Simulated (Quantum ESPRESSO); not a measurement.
# Band extrema and thermoelectric coefficients of BaO2, part 2 of 7

Wanted: the gap, valleys, effective masses and constant-relaxation-time transport of BaO2.

Quantum ESPRESSO 7.5; DFT LDA, scalar-relativistic, plane waves, GBRV ultrasoft pseudopotentials.

So far, gap on the ground-state mesh (eV): step 2 (a first look on a coarse mesh) 2.28.

### Step 3. Relaxing the structure

Gaps and masses hang on the geometry, which is therefore relaxed at this level first.

File relax.in:

```
 &control
    calculation='vc-relax',
    prefix='x',
    outdir='./tmp',
    pseudo_dir='./pseudo',
    tprnfor=.true.,
    tstress=.true.,
    forc_conv_thr=2.0d-05,
    etot_conv_thr=1.0d-07,
    nstep=40,
 /
 &system
    ibrav=0,
    nat=3,
    ntyp=2,
    ecutwfc=45.0,
    ecutrho=270.0,
    occupations='fixed',
    nbnd=13,
 /
 &electrons
    conv_thr=1.0d-11,
    mixing_beta=0.7,
    electron_maxstep=100,
 /
 &ions
 /
 &cell
    press_conv_thr=0.1,
 /
ATOMIC_SPECIES
 Ba    137.3270  Ba.upf
 O      15.9990  O.upf
CELL_PARAMETERS angstrom
     1.937700000   -3.960469000    0.000000000
     1.937700000    3.960469000    0.000000000
     0.000000000    0.000000000    3.663740000
ATOMIC_POSITIONS crystal
 Ba     0.000000000   0.000000000   0.000000000
 O      0.403853000   0.596147000   0.500000000
 O      0.596147000   0.403853000   0.500000000
K_POINTS automatic
 8 8 6 0 0 0
```

Command:

```console
$ OMP_NUM_THREADS=1 mpirun -n 4 pw.x -nk 4 -in relax.in > relax.out
```

The program printed:

```text
[banner, memory and clock lines left out]
Program PWSCF v.7.5

     Message from routine setup:
     using ibrav=0 with symmetry is DISCOURAGED, use correct ibrav instead

     G-vector sticks info

     bravais-lattice index     =            0
     lattice parameter (alat)  =       8.3320  a.u.
     unit-cell volume          =     379.4761 (a.u.)^3
     number of atoms/cell      =            3
     number of atomic types    =            2
     number of electrons       =        22.00
     number of Kohn-Sham states=           13
     kinetic-energy cutoff     =      45.0000  Ry
     charge density cutoff     =     270.0000  Ry
     scf convergence threshold =      1.0E-11
     mixing beta               =       0.7000
     number of iterations used =            8  plain     mixing
     energy convergence thresh.=      1.0E-07
     force convergence thresh. =      2.0E-05
     press convergence thresh. =      1.0E-01
     Exchange-correlation= SLA  PZ   NOGX NOGC
                           (   1   1   0   0   0   0   0)
     nstep                     =           40

     celldm(1)=   8.331956  celldm(2)=   0.000000  celldm(3)=   0.000000
     celldm(4)=   0.000000  celldm(5)=   0.000000  celldm(6)=   0.000000

     crystal axes: (cart. coord. in units of alat)
               a(1) = (   0.439479  -0.898253   0.000000 )
               a(2) = (   0.439479   0.898253   0.000000 )
               a(3) = (   0.000000   0.000000   0.830953 )

     reciprocal axes: (cart. coord. in units 2 pi/alat)
               b(1) = (  1.137710 -0.556636  0.000000 )
               b(2) = (  1.137710  0.556636 -0.000000 )
               b(3) = ( -0.000000  0.000000  1.203437 )

     PseudoPot. # 1 for Ba read from file:
     ./pseudo/Ba.upf
     Pseudo is Ultrasoft + core correction, Zval = 10.0
     Using radial grid of  907 points,  7 beta functions with:
                l(1) =   0
                l(2) =   0
                l(3) =   1
                l(4) =   1
                l(5) =   2
                l(6) =   2
                l(7) =   3
     Q(r) pseudized with  6 coefficients,  rinner =    1.700   1.700   1.700
                                                       1.700   1.700   1.700
                                                       1.700

     PseudoPot. # 2 for O  read from file:
     ./pseudo/O.upf
     Pseudo is Ultrasoft + core correction, Zval =  6.0
     Using radial grid of  737 points,  5 beta functions with:
                l(1) =   0
                l(2) =   0
                l(3) =   1
                l(4) =   1
                l(5) =   2
     Q(r) pseudized with  8 coefficients,  rinner =    0.900   0.900   0.900
                                                       0.900   0.900

     atomic species   valence    mass     pseudopotential
     Ba               10.00   137.32700     Ba( 1.00)
     O                 6.00    15.99900     O ( 1.00)

      8 Sym. Ops., with inversion, found

   Cartesian axes

     site n.     atom                  positions (alat units)
         1        Ba     tau(   1) = (   0.0000000   0.0000000   0.0000000  )
         2        O      tau(   2) = (   0.4394793   0.1727286   0.4154766  )
         3        O      tau(   3) = (   0.4394793  -0.1727286   0.4154766  )

     number of k points=    84
                       cart. coord. in units 2pi/alat
        k(    1) = (   0.0000000   0.0000000   0.0000000), wk =   0.0052083
        k(    2) = (   0.0000000   0.0000000   0.2005729), wk =   0.0104167
        k(    3) = (   0.0000000   0.0000000   0.4011457), wk =   0.0104167
        k(    4) = (   0.0000000   0.0000000  -0.6017186), wk =   0.0052083
        k(    5) = (   0.1422137   0.0695795   0.0000000), wk =   0.0208333
        k(    6) = (   0.1422137   0.0695795   0.2005729), wk =   0.0416667
        k(    7) = (   0.1422137   0.0695795   0.4011457), wk =   0.0416667
        k(    8) = (   0.1422137   0.0695795  -0.6017186), wk =   0.0208333
        k(    9) = (   0.2844275   0.1391591   0.0000000), wk =   0.0208333
        k(   10) = (   0.2844275   0.1391591   0.2005729), wk =   0.0416667
        k(   11) = (   0.2844275   0.1391591   0.4011457), wk =   0.0416667
        k(   12) = (   0.2844275   0.1391591  -0.6017186), wk =   0.0208333
        k(   13) = (   0.4266412   0.2087386   0.0000000), wk =   0.0208333
        k(   14) = (   0.4266412   0.2087386   0.2005729), wk =   0.0416667
        k(   15) = (   0.4266412   0.2087386   0.4011457), wk =   0.0416667
        k(   16) = (   0.4266412   0.2087386  -0.6017186), wk =   0.0208333
[...]
Dense  grid:    28433 G-vectors     FFT dimensions: (  45,  45,  40)

     Smooth grid:    15513 G-vectors     FFT dimensions: (  36,  36,  30)

     Check: negative core charge=   -0.000002

     Initial potential from superposition of free atoms

     starting charge      21.9873, renormalised to      22.0000

     negative rho (up, down):  9.799E-02 0.000E+00
     Starting wfcs are   21 randomized atomic wfcs

     per-process dynamical memory:    41.3 Mb

     Self-consistent Calculation

     iteration #  1     ecut=    45.00 Ry     beta= 0.70
     Davidson diagonalization with overlap
     ethr =  1.00E-02,  avg # of iterations =  2.0

     negative rho (up, down):  9.331E-02 0.000E+00

     total energy              =    -134.84648159 Ry
     estimated scf accuracy    <       0.41905891 Ry

     iteration #  2     ecut=    45.00 Ry     beta= 0.70
     Davidson diagonalization with overlap
     ethr =  1.90E-03,  avg # of iterations =  4.5

     negative rho (up, down):  9.067E-02 0.000E+00

     total energy              =    -134.87766700 Ry
     estimated scf accuracy    <       0.62782328 Ry

     iteration #  3     ecut=    45.00 Ry     beta= 0.70
     Davidson diagonalization with overlap
     ethr =  1.90E-03,  avg # of iterations =  2.9

     negative rho (up, down):  8.864E-02 0.000E+00

     total energy              =    -135.01627103 Ry
     estimated scf accuracy    <       0.00703365 Ry

     iteration #  4     ecut=    45.00 Ry     beta= 0.70
     Davidson diagonalization with overlap
     ethr =  3.20E-05,  avg # of iterations =  5.0

     negative rho (up, down):  8.868E-02 0.000E+00

     total energy              =    -135.01727771 Ry
     estimated scf accuracy    <       0.00260634 Ry

     iteration #  5     ecut=    45.00 Ry     beta= 0.70
     Davidson diagonalization with overlap
     ethr =  1.18E-05,  avg # of iterations =  2.2

     negative rho (up, down):  8.882E-02 0.000E+00

     total energy              =    -135.01747876 Ry
     estimated scf accuracy    <       0.00019721 Ry

[...]
total energy              =    -135.03137125 Ry
     estimated scf accuracy    <          6.2E-10 Ry

     iteration # 11     ecut=    45.00 Ry     beta= 0.70
     Davidson diagonalization with overlap
     ethr =  2.82E-12,  avg # of iterations =  2.1

     negative rho (up, down):  8.786E-02 0.000E+00

     total energy              =    -135.03137125 Ry
     estimated scf accuracy    <          6.1E-11 Ry

     iteration # 12     ecut=    45.00 Ry     beta= 0.70
     Davidson diagonalization with overlap
     ethr =  2.76E-13,  avg # of iterations =  3.6

     negative rho (up, down):  8.786E-02 0.000E+00

     total energy              =    -135.03137125 Ry
     estimated scf accuracy    <          4.2E-12 Ry

     iteration # 13     ecut=    45.00 Ry     beta= 0.70
     Davidson diagonalization with overlap
     ethr =  1.00E-13,  avg # of iterations =  1.0

     negative rho (up, down):  8.786E-02 0.000E+00

     total energy              =    -135.03137125 Ry
     estimated scf accuracy    <          7.3E-13 Ry

     iteration # 14     ecut=    45.00 Ry     beta= 0.70
     Davidson diagonalization with overlap
     ethr =  1.00E-13,  avg # of iterations =  1.0

     negative rho (up, down):  8.786E-02 0.000E+00

     total energy              =    -135.03137125 Ry
     estimated scf accuracy    <          1.2E-13 Ry

     iteration # 15     ecut=    45.00 Ry     beta= 0.70
     Davidson diagonalization with overlap
     ethr =  1.00E-13,  avg # of iterations =  1.0

     negative rho (up, down):  8.786E-02 0.000E+00

     End of self-consistent calculation

[...]
k = 0.0000 0.0000-0.6371 (  1550 PWs)   bands (ev):

[...]
k = 0.1410 0.0809-0.6371 (  1558 PWs)   bands (ev):

[...]
k = 0.2820 0.1617-0.6371 (  1588 PWs)   bands (ev):

[...]
k = 0.4230 0.2426-0.6371 (  1600 PWs)   bands (ev):

[...]
k =-0.5640-0.3234-0.6371 (  1592 PWs)   bands (ev):

[...]
k = 0.2820-0.0000-0.6371 (  1582 PWs)   bands (ev):

[...]
k = 0.4230 0.0809 0.2124 (  1579 PWs)   bands (ev):

[...]
k = 0.4230 0.0809 0.4248 (  1592 PWs)   bands (ev):

[...]
k = 0.4230 0.0809-0.6371 (  1584 PWs)   bands (ev):

[...]
k = 0.5640 0.1617 0.0000 (  1572 PWs)   bands (ev):

[...]
k = 0.5640 0.1617 0.2124 (  1583 PWs)   bands (ev):

[...]
k = 0.5640 0.1617 0.4248 (  1591 PWs)   bands (ev):

[...]
k = 0.5640 0.1617-0.6371 (  1598 PWs)   bands (ev):

[...]
k =-0.4230-0.4043-0.6371 (  1602 PWs)   bands (ev):

[...]
k =-0.2820-0.3234-0.6371 (  1588 PWs)   bands (ev):

[...]
k =-0.1410-0.2426-0.6371 (  1574 PWs)   bands (ev):

[...]
k = 0.0000-0.1617-0.6371 (  1560 PWs)   bands (ev):

[...]
k = 0.5640-0.0000-0.6371 (  1608 PWs)   bands (ev):

[...]
k = 0.7050 0.0809 0.0000 (  1588 PWs)   bands (ev):

[...]
k = 0.7050 0.0809 0.2124 (  1588 PWs)   bands (ev):

[...]
k = 0.7050 0.0809 0.4248 (  1585 PWs)   bands (ev):

[...]
k = 0.7050 0.0809-0.6371 (  1604 PWs)   bands (ev):

[...]
k =-0.2820-0.4851 0.2124 (  1585 PWs)   bands (ev):

[...]
k =-0.2820-0.4851 0.4248 (  1588 PWs)   bands (ev):

[...]
k =-0.2820-0.4851-0.6371 (  1602 PWs)   bands (ev):

[...]
k =-0.1410-0.4043 0.0000 (  1577 PWs)   bands (ev):

[...]
k =-0.1410-0.4043 0.2124 (  1582 PWs)   bands (ev):

[...]
k =-0.1410-0.4043 0.4248 (  1587 PWs)   bands (ev):

[...]
k =-0.1410-0.4043-0.6371 (  1588 PWs)   bands (ev):

[...]
k = 0.0000-0.3234 0.2124 (  1587 PWs)   bands (ev):

[...]
k = 0.0000-0.3234 0.4248 (  1588 PWs)   bands (ev):

[...]
k = 0.0000-0.3234-0.6371 (  1584 PWs)   bands (ev):

[...]
k = 0.8460-0.0000 0.0000 (  1590 PWs)   bands (ev):

[...]
k = 0.8460-0.0000 0.2124 (  1594 PWs)   bands (ev):

[...]
k = 0.8460-0.0000 0.4248 (  1592 PWs)   bands (ev):

[...]
k = 0.8460-0.0000-0.6371 (  1602 PWs)   bands (ev):

[...]
k =-0.1410-0.5660 0.0000 (  1575 PWs)   bands (ev):

[...]
k =-0.1410-0.5660 0.2124 (  1587 PWs)   bands (ev):

[...]
k =-0.1410-0.5660 0.4248 (  1591 PWs)   bands (ev):

[...]
k =-0.1410-0.5660-0.6371 (  1594 PWs)   bands (ev):

[...]
k = 0.0000-0.4851 0.0000 (  1576 PWs)   bands (ev):

   -16.7961 -11.0229  -5.5528  -2.0626  -1.4043  -1.1370   4.6121   5.9669
     5.9823   8.6928   9.2648  11.7039  13.4391

          k = 0.0000-0.4851 0.2124 (  1584 PWs)   bands (ev):

   -16.7069 -11.1054  -5.4265  -1.9107  -1.6542  -1.3801   4.6067   5.4984
     5.5264   8.6788   9.3193  12.5325  13.5696

          k = 0.0000-0.4851 0.4248 (  1591 PWs)   bands (ev):

   -16.5156 -11.2922  -5.1354  -2.1101  -1.8516  -1.5632   4.5861   4.5944
     4.7584   8.7160   9.4366  12.9023  15.0451

          k = 0.0000-0.4851-0.6371 (  1604 PWs)   bands (ev):

   -16.4123 -11.3978  -4.9620  -2.2271  -2.1879  -1.3589   4.1266   4.4187
     4.5927   8.7672   9.4988  12.7368  15.5928

          k =-1.1281 0.0000 0.0000 (  1582 PWs)   bands (ev):

   -16.7668 -11.0046  -5.7683  -2.1093  -1.3648  -1.1005   4.7446   5.9103
     5.9958   8.5262   9.5022  11.9486  13.2572

          k =-1.1281 0.0000 0.2124 (  1588 PWs)   bands (ev):

   -16.6795 -11.0811  -5.6273  -1.9553  -1.5771  -1.4473   4.7910   5.4314
     5.5258   8.5716   9.5481  12.9340  13.0595

          k =-1.1281 0.0000 0.4248 (  1590 PWs)   bands (ev):

   -16.4926 -11.2545  -5.2926  -2.0559  -2.0258  -1.6020   4.5021   4.7206
     4.8777   8.7418   9.6425  12.5132  15.0134

          k =-1.1281 0.0000-0.6371 (  1588 PWs)   bands (ev):

   -16.3920 -11.3528  -5.0836  -2.3377  -2.2704  -1.3935   4.0344   4.3850
     4.8968   8.8800   9.6911  12.1590  16.1136

     highest occupied, lowest unoccupied level (ev):     9.6911   11.3466

!    total energy              =    -135.03137125 Ry
     estimated scf accuracy    <          4.8E-16 Ry

     The total energy is the sum of the following terms:
     one-electron contribution =     -19.33225418 Ry
     hartree contribution      =      23.81137698 Ry
     xc contribution           =     -42.17245475 Ry
     ewald contribution        =     -97.33803930 Ry

     convergence has been achieved in  15 iterations

     negative rho (up, down):  8.786E-02 0.000E+00

     Forces acting on atoms (cartesian axes, Ry/au):

     atom    1 type  1   force =     0.00000000    0.00000000    0.00000000
     atom    2 type  2   force =    -0.00000000    0.00029750    0.00000000
     atom    3 type  2   force =     0.00000000   -0.00029750    0.00000000

     Total force =     0.000421     Total SCF correction =     0.000000

     Computing stress (Cartesian axis) and pressure

     negative rho (up, down):  8.786E-02 0.000E+00
          total   stress  (Ry/bohr**3)                   (kbar)     P=        0.58
   0.00000429  -0.00000000   0.00000000            0.63       -0.00        0.00
  -0.00000000   0.00000248   0.00000000           -0.00        0.37        0.00
   0.00000000   0.00000000   0.00000513            0.00        0.00        0.75

     XML data file, charge density, pseudopotentials, collected wavefunctions
```

It took 2.5 min on 4 MPI ranks of Arm Neoverse V2, shared host; peak memory 0.12 GiB; 10 min of CPU time.

The steps of the relaxation:

| step | energy less that of the first step (eV) | largest force (eV/Å) | volume (Å³) |
| --- | --- | --- | --- |
| 1 | 0.0000 | 0.7112 | 56.23 |
| 2 | -0.0730 | 0.2272 | 54.28 |
| 3 | -0.1062 | 0.4478 | 52.07 |
| 4 | -0.1134 | 0.2221 | 51.44 |
| 5 | -0.1235 | 0.0179 | 50.61 |
| 6 | -0.1335 | 0.1372 | 49.88 |
| 7 | -0.1480 | 0.2328 | 48.89 |
| 8 | -0.1669 | 0.3022 | 47.52 |
| 9 | -0.1811 | 0.3265 | 45.73 |
| 10 | -0.1870 | 0.3126 | 46.29 |
| 11 | -0.1914 | 0.2059 | 46.44 |
| 12 | -0.1954 | 0.0208 | 46.47 |
| 13 | -0.1962 | 0.0840 | 46.33 |
| 14 | -0.1967 | 0.0813 | 46.17 |
| 15 | -0.1969 | 0.0335 | 46.08 |
| 16 | -0.1969 | 0.0055 | 46.08 |
| 17 | -0.1969 | 0.0001 | 46.09 |
| 18 | -0.1969 | 0.0000 | 46.09 |
| 19 | -0.1877 | 0.0076 | 46.09 |

| cell as run | before | after | change |
| --- | --- | --- | --- |
| a (Å) | 4.409 | 3.929 | -10.9 % |
| b (Å) | 4.409 | 3.929 | -10.9 % |
| c (Å) | 3.664 | 3.460 | -5.6 % |
| γ (°) | 127.86 | 120.34 | -5.9 % |
| volume (Å³/atom) | 18.74 | 15.36 | -18.0 % |

The atoms that moved most (Å, as changes of fractional coordinates times the final cell):

| atom | dx | dy | dz | length |
| --- | --- | --- | --- | --- |
| O2 | 0.000 | 0.085 | 0.000 | 0.085 |
| O3 | 0.000 | -0.085 | 0.000 | 0.085 |

Final coordinates:

```
Ba O
1.0
     1.95427   -3.40823    0.00000
     1.95427    3.40823    0.00000
     0.00000    0.00000    3.46012
Ba O
1 2
Direct
  0.00000 0.00000 0.00000
  0.39134 0.60866 0.50000
  0.60866 0.39134 0.50000
```

This step gave:

```yaml
free_energy: -1837.1954 eV
energy_per_atom: -612.3985 eV
volume_per_atom: 15.36 Å³
pressure: 0.05833 GPa
gap_on_the_ground_state_mesh: 1.655 eV
```

The relaxation ends with a largest force of 0.0076 eV/Å.

[end of part 2 of 7]

[Launcher and loader lines and one remark on files are left out of these logs.]

[Logs are printed without paths, hosts, clocks, repeated set-up lines and the standing remarks that a program may print on its own settings, such as how far it seeks lower states.]

[Hosts, paths, dates, database ids (printed as entryN), source tags and the programs' standing remarks are cut or masked in the printed files.]
